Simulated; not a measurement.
# ZnS (F-43m): S_i (4-fold void), q = −2, part 2 of 2

Wanted: the geometry of S_i (4-fold void) at charge −2 in ZnS (F-43m), and the states that it brings. We take a cell of 54 host atoms with 1 S put in.

Plane-wave PAW DFT, r2SCAN; relaxation and single points of a defect supercell at fixed charge in a uniform background.

So far: Set-up; Relaxing the atoms, r2SCAN.

### Step 3. Levels and charges at this geometry

Level of this step: plane-wave PAW DFT, r2SCAN; single point of a charged defect supercell on the structure relaxed with r2SCAN; PAW set soft_1.

Defect states can disperse in a cell of this size, so the energy is taken again at a 2×2×2 shifted mesh, on the relaxed structure. This run also reports how far each state near the gap is spread.

The sampling is now a 2×2×2 shifted mesh.

Input file qm2.point/input.yaml:

```yaml
crystal:
  checkpoint: "../qm2.relax.run"
  host: checkpoint
total_charge: -2
basis:
  ecutwfc: 500
  xc_grid: 2
hamiltonian:
  xc: r2scan
  pseudopotentials: { kind: paw, paw: { folder: soft_1 } }
kpoints:
  mp_grid: { grid: [2, 2, 2], shift: [0.5, 0.5, 0.5] }
scf:
  occupations: { method: fermi_dirac, width: 0.01 }
  max_iter: 60
output:
  forces: true
  eigenvalues: true
  charged_corrections:
    epsilon: 6.09
    static_epsilon: 9.21
    defect_position: [0.083333, 0.75, 0.75]
  eigenstates: { localisation: true }
  populations: true
  band_densities: [{ bands: [v1, v1] }, { bands: [c1, c1] }]
  write_density: true
  write_potential: true
  volumetric_format: npy
checkpoint:
  read: "../qm2.relax.run"
  write: "../qm2.point.run"
  compress: false
  write_wavefunctions: false
  write_every: 100000
```

Run with:

```bash
> dft run input.yaml --threads 8 --pin off --max-ram 15073MiB --backend cpu --events-out ev --progress --plain --runs-dir out
```

Numbers of over 12 decimals in the logs are rounded to 6 here.

The program printed:

```text
[...]
crystal.checkpoint: the structure is that of <dir>, a `relax` run, at its step 6: its result, under r2scan at a charge of -2 e; 55 atoms read, 0 with a starting moment; crystal.structure_sha256 for this input is
[...]
Crystal: 55 atoms, lattice volume = 1057.178 Å³
Basis set: ecut = 500 eV, 26813 PW (Γ), exchange–correlation on 180×180×180 points (8 copies of the dense FFT grid, shifted against one another)
Bands: 302, of which v1, the nominal top of the filled ones, is band 247 counted from 1 (246 counted from 0)
Symmetry: 1 space group operations
[...]
k-points: 4 of 8 (time reversal used)
[...]
Stability of the state it starts from, as read at its close in the unpolarized treatment: not read negative (Ritz values of 1 − χ₀K, real part plus size of imaginary part, from 0.99 to 1.0, by its mixing steps under no symmetry)
[...]
SCF iter   8: F=-115189.982714 eV  HF=-115189.982714 eV  |F-HF|=6.86e-8  |Δ(HF+E_count)|=   8.24e-7  Δρ=3.20e-6  dr2=6.49e-8  dr2_τ=2.21e-9  ethr=2.02e-11  ⟨swp⟩=21.2  Hψ=13662  notcnv=0
SCF 1 converged in 8 iterations: F = -115189.982714 eV  dr2 = 6.49e-8
[...]
SCF converged after 8 iterations
Free energy (F): -115189.982714 eV
[...]
Internal energy: -115189.982714 eV  (E = F + TS)
E sigma→0 (E₀):  -115189.982714 eV
Fermi energy:    7.996925 eV
[...]
--- Forces (eV/Å), atoms counted from 1 ---
  atom   1  Zn     0.02951235     0.01917183     0.02099841
  atom   2  S     -0.03469830    -0.01541643    -0.01648426
  [... 2 atoms left out ...]
  atom   5  Zn     0.00146705     0.06950486    -0.00132130
  [... 4 atoms left out ...]
  atom  10  S     -0.04309209    -0.03204708    -0.03364277
  [... 2 atoms left out ...]
  atom  13  Zn     0.00410267     0.00035992     0.07300157
  [... 2 atoms left out ...]
  atom  16  S      0.04641679     0.04387396     0.00692507
  atom  17  Zn     0.04345913     0.04394702     0.04366550
  [... 17 atoms left out ...]
  atom  35  Zn     0.07333346     0.00040931    -0.00152907
  [... 12 atoms left out ...]
  atom  48  S     -0.03766830    -0.03083730    -0.05747469
  [... 3 atoms left out ...]
  atom  52  S     -0.03293594    -0.05036263    -0.03206471
  [... 1 atom left out ...]
  atom  54  S     -0.00505269     0.04601459     0.04675840
  atom  55  S     -0.03382794    -0.03168595    -0.03383150
  max |Σ_I F_I| component: 2.85e-4 eV/Å
--- Charged-cell corrections in eV (Makov–Payne, q = -2.000 e, ε = 6.090 of the electrons, 9.210 with the ions) ---
[...]
E_corr1          = +1.340772  (monopole, q²α_M/2εL)
  F Makov-Payne    = n/a  (the rows are of the electrons' constant alone; dft place-levels tells what screens the charge)
[...]
--- Band table (eV) ---
[...]
[... further k-points left out ...]
--- Löwdin populations: 55 sites ---
  site symbol       q [e]
     0     Zn     10.6730
     1      S      7.1479
  [... 2 atoms left out ...]
     4     Zn     10.6784
  [... 4 atoms left out ...]
     9      S      7.1843
  [... 2 atoms left out ...]
    12     Zn     10.6783
  [... 2 atoms left out ...]
    15      S      7.1864
    16     Zn     10.6790
  [... 17 atoms left out ...]
    34     Zn     10.6785
  [... 12 atoms left out ...]
    47      S      7.1840
  [... 3 atoms left out ...]
    51      S      7.1839
  [... 1 atom left out ...]
    53      S      7.1864
    54      S      7.1178
  spilling = 0.011107 (of n_electrons = 494.000000)
--- Band densities, each state counted as filled ---
  window                                       electrons  max residual (eV)  cut levels
  bands: [v1, v1]                               2.000000             3.3e-9           0
  bands: [c1, c1]                               2.000000             9.9e-5           0
```

It took 2.1 min on 8 threads of Arm Neoverse V2, shared host; peak memory 7.3 GiB; 14 min of CPU time.

Under r2SCAN at a 2×2×2 shifted mesh the largest force component on this structure is 0.08 eV/Å.

States next to the filling edge at the first k-point, on the run's own zero (eigenstates.tsv). The participation number counts the atoms that a state is spread over, of 55; bands count from 0.

| spin | band | energy (eV) | occupation | participation | largest share on | share |
| --- | --- | --- | --- | --- | --- | --- |
| both | 241 | 5.403 | 2.00 | 25.5 | S52 | 0.09 |
| both | 242 | 5.779 | 2.00 | 32.3 | S12 | 0.07 |
| both | 243 | 5.779 | 2.00 | 32.2 | S54 | 0.08 |
| both | 244 | 6.746 | 2.00 | 7.2 | S55 | 0.33 |
| both | 245 | 6.989 | 2.00 | 7.8 | S55 | 0.30 |
| both | 246 | 6.991 | 2.00 | 7.7 | S55 | 0.30 |
| both | 247 | 8.892 | 0.00 | 49.4 | Zn27 | 0.03 |
| both | 248 | 9.574 | 0.00 | 44.7 | Zn45 | 0.04 |
| both | 249 | 9.764 | 0.00 | 38.9 | Zn45 | 0.06 |
| both | 250 | 9.873 | 0.00 | 42.0 | Zn39 | 0.04 |
| both | 251 | 9.874 | 0.00 | 41.9 | Zn27 | 0.04 |

Under r2SCAN at the first k-point of a 2×2×2 shifted mesh, the highest filled state is spread over 8 of 55 atoms, and the lowest empty one, 1.90 eV above it, is spread over 49 of 55 atoms.

Valence electrons by atom (Löwdin), nearest atoms first, with the excess over far atoms of the same element, which can also hold differences between inequivalent host sites (the log counts sites from 0):

| atom | distance from the centre (Å) | electrons | excess |
| --- | --- | --- | --- |
| S55 | 0.03 | 7.118 | -0.031 |
| Zn17 | 2.23 | 10.679 | -0.003 |
| Zn5 | 2.27 | 10.678 | -0.003 |
| Zn35 | 2.27 | 10.678 | -0.003 |
| Zn13 | 2.27 | 10.678 | -0.003 |
| S52 | 2.98 | 7.184 | 0.036 |
| S10 | 2.98 | 7.184 | 0.036 |
| S48 | 2.98 | 7.184 | 0.036 |

Smooth density of the highest filled band in the ac plane at fractional y = 0.750, through the centre, with atoms of S within 0.45 Å of it.

Ten steps, logarithmic in the rise over the least value, from '0' (0.00 Å⁻³) to '9' (0.16 Å⁻³), each cell a mean:
```
11000000000000000000000000000011
22100000000000000000000000000122
55542000000000000000000000000134
78876310000000000000000000000146
88998641000000000000000000000246
99789863100000000000000000000247
89988874200000000000000000000135
57998764200000000000000000000123
24676653100000000000000000000012
12233332100000000000000000000000
00000100000000000000000000000000
00000000000000000000000000000000
00000000000000000000000000000000
00000000000000000000000000000000
00000000000000000000000000000000
00000000000000000000000000000000
00000000000000000000000000000000
00000000000000000000000000000000
00000000000000000000000000000000
00000000000000000000000000000000
00000000000000000000000000000000
00000000000000000000000000000000
00000000000000000000000000000000
00000000000000000000000000000000
```
Columns run along a (11.4 Å), rows up along c (11.4 Å). Atoms in or near the plane, at fractional coordinates: S at (0.08, 0.75).

Smooth density of the lowest empty band in the ac plane at fractional y = 0.750, through the centre, with atoms of S within 0.45 Å of it.

Ten steps, logarithmic in the rise over the least value, from '_' (0.06 × 1e-3 Å⁻³) to '@' (6.93 × 1e-3 Å⁻³), each cell a mean:
```
++++++++++++++****####%%%%%%%%%%%%@@@@%%%%######**++++++++++++==
--==----------==++**####%%%%########%%%%%%####**++====----------
........____..::==++**######****++****########**++==--::........
::::::..______..--==**######**++++====++**######**++--::..__..::
========--..__..::==++****##****++====++++**####****++--::....--
==++--====--__..--==++**************++++******####****++==::..::
--==++====--....--++********************##########******++==--::
::::==++++--....--==++************##############**********++==--
--::::::--::....--==++********++****############****++++****++--
++==--::..____..--==++******++++==++**##%%%%%%##**++======++++++
**++++--::..__..--++********++==--==++##%%%%%%%%##++--::--==++**
******++==--::::--==**********++==--==**##%%@@@@%%##++--::==++**
********++++==--==++************++++++**##%%@@@@@@%%##**++==++**
**####********++++******########******##%%%%@@@@@@@@%%%%##******
################**####################%%%%@@@@@@@@@@@@@@%%%%####
######****############%%############%%%%%%%%@@@@@@@@@@@@@@%%####
####****++**####%%%%%%%%%%####****########%%%%%%%%%%##%%%%%%####
####**++====++##%%%%%%%%%%%%##**++**######%%%%####********######
####**++====++**##%%@@@@@@%%%%**++++++**####%%##**++======++**##
**##****++++++**##%%@@@@@@@@%%%%****++****########**++==--==++**
****************##%%@@@@@@@@@@@@%%##********######****++====++**
************######%%@@@@@@@@@@@@@@%%%%############********++++**
**********######%%%%@@@@@@@@@@@@@@@@@@%%%%########**************
************######%%%%@@@@@@@@@@@@@@@@%%%%%%####****************
```
Columns run along a (11.4 Å), rows up along c (11.4 Å). Atoms in or near the plane, at fractional coordinates: S at (0.08, 0.75).

Electrostatic potential energy in the ac plane at fractional y = 0.750, through the centre, with atoms of S within 0.45 Å of it. With pseudopotentials it is smooth inside the atoms' cores, unlike the true potential.

Ten even steps from '_' (-14 eV) to '@' (11 eV), each cell a mean:
```
::##%%@@@@@@@@%%++..__==##@@@@@@@@%%##--__..**%%@@@@@@@@%%**..__
::**%%@@@@@@@@@@%%**====##%%@@@@@@@@%%##====**%%@@@@@@@@@@%%**::
####%%@@@@@@@@@@@@@@%%%%%%%%@@@@@@@@@@@@%%%%%%%%@@@@@@@@@@@@@@%%
**==++%%@@@@@@@@@@@@@@@@@@@@@@@@@@@@@@@@@@@@@@@@@@@@@@@@@@@@@@%%
::____..++@@@@@@@@@@@@@@@@@@@@@@@@@@@@@@@@@@@@@@@@@@@@@@@@@@@@%%
--________++@@@@@@@@@@@@@@@@@@@@@@@@@@@@@@@@@@@@@@@@@@@@@@@@@@%%
##::______::##%%####%%@@@@@@@@@@@@%%%%##%%%%@@@@@@@@@@@@%%######
++##==::..==####--::==##@@@@@@@@@@%%##----++%%@@@@@@@@@@%%++....
__++%%%%%%%%%%%%==____==%%@@@@@@@@@@##--__..++%%@@@@@@@@%%##::__
--++%%@@@@@@@@@@%%++--++##@@@@@@@@@@%%##==--++##@@@@@@@@@@%%##==
%%%%%%@@@@@@@@@@@@%%%%%%%%@@@@@@@@@@@@@@%%####%%@@@@@@@@@@@@@@%%
@@@@@@@@@@@@@@@@@@@@@@@@@@@@@@@@@@@@@@@@@@@@@@@@@@@@@@@@@@@@@@@@
@@@@@@@@@@@@@@@@@@@@@@@@@@@@@@@@@@@@@@@@@@@@@@@@@@@@@@@@@@@@@@@@
@@@@@@@@@@@@@@@@@@@@@@@@@@@@@@@@@@@@@@@@@@@@@@@@@@@@@@@@@@@@@@@@
%%@@@@@@@@@@@@%%%%%%%%@@@@@@@@@@@@%%%%####%%@@@@@@@@@@@@%%####%%
**%%@@@@@@@@%%##++--++##@@@@@@@@@@%%**--::++%%@@@@@@@@@@%%++::--
::##%%@@@@@@@@%%++____==##@@@@@@@@%%##--__..++%%@@@@@@@@%%**..__
==**%%@@@@@@@@@@%%++::==##%%@@@@@@@@%%##++--++%%@@@@@@@@@@%%**==
##%%%%@@@@@@@@@@@@%%####%%%%@@@@@@@@@@@@%%####%%@@@@@@@@@@@@@@%%
@@@@@@@@@@@@@@@@@@@@@@@@@@@@@@@@@@@@@@@@@@@@@@@@@@@@@@@@@@@@@@@@
@@@@@@@@@@@@@@@@@@@@@@@@@@@@@@@@@@@@@@@@@@@@@@@@@@@@@@@@@@@@@@@@
@@@@@@@@@@@@@@@@@@@@@@@@@@@@@@@@@@@@@@@@@@@@@@@@@@@@@@@@@@@@@@@@
@@@@@@@@@@@@@@%%####%%@@@@@@@@@@@@%%######%%@@@@@@@@@@@@%%%%%%%%
##%%@@@@@@@@%%##++::==##%%@@@@@@@@%%**--::**%%@@@@@@@@@@%%**--==
```
Columns run along a (11.4 Å; values clipped at the 3rd and 97th percentile), rows up along c (11.4 Å). Atoms in or near the plane, at fractional coordinates: S at (0.08, 0.75).

From the caveats of place-levels on the r2SCAN run of this state at a 2×2×2 shifted mesh, each cut to its opening words:

- charge −2: it parts from the run at its places by a charge that spreads by about 1.6 Å along one vector (1.6 Å or more is wide), by its potential at epsilon 6.09, taken [...]
- charge −2: its displacements don't fall off away from the defect: farther atoms stand 0.016 Å off the host's places

### Step 4. Results

| Quantity | Value |
| --- | --- |
| charge | −2 |
| total moment | none, the run has no spin polarisation |
| energy gained in the first finished relaxation of this state as set up | 3.36 eV, from the start as set up |
| largest displacement from the places given at the start | 0.30 Å |
| neighbours of S55 | Zn 2.26, Zn 2.26, Zn 2.26, Zn 2.26, S 2.97, S 2.97, S 2.97, S 3.00, S 3.00, S 3.00 Å |
| highest filled state at the first k-point | spread over 8 of 55 atoms |
| lowest empty state at the first k-point | 1.90 eV above it, spread over 49 of 55 atoms |

In words: At charge −2 the cell relaxes by 3.36 eV from its start (a figure that depends in part on that start) in its first finished relaxation; after the last one (r2SCAN) atoms stand up to 0.30 Å from the places given at the start; at the first k-point the highest filled state is spread over 8 of 55 atoms and the lowest empty one lies 1.90 eV above it. place-levels (r2SCAN) holds charge −2 at 0 μB, and puts (−1/−2) at 1.97 eV (no change of the lowest state) above the valence top, with a gap of 2.70 eV. The energy fell by 3.362 eV from the randomly displaced start; against the sites as typed, S12 ends farthest off, by 0.30 Å, once the mean shift is taken out. Against a neutral run at the same places, place-levels reads the difference in charge as wide (1.65 Å where it is widest against the cell, wide from 1.62 Å); the carrier so read can be that of either run. What this leaves open: r2SCAN makes the gap too small and tends to spread out bound carriers.

[Logs are printed without paths, hosts, clocks, repeated set-up lines and the standing remarks that a program may print on its own settings, such as how far it seeks lower states.]

[Hosts, paths, dates, database ids (printed as entryN), source tags and the programs' standing remarks are cut or masked in the printed files.]

[A defect's name tells the site on which it was built; relaxed atoms can leave that site.]

[For some hosts the program warned that the k-mesh of the response run may be too coarse for force constants and the static dielectric constant; such warnings are not shown here.]
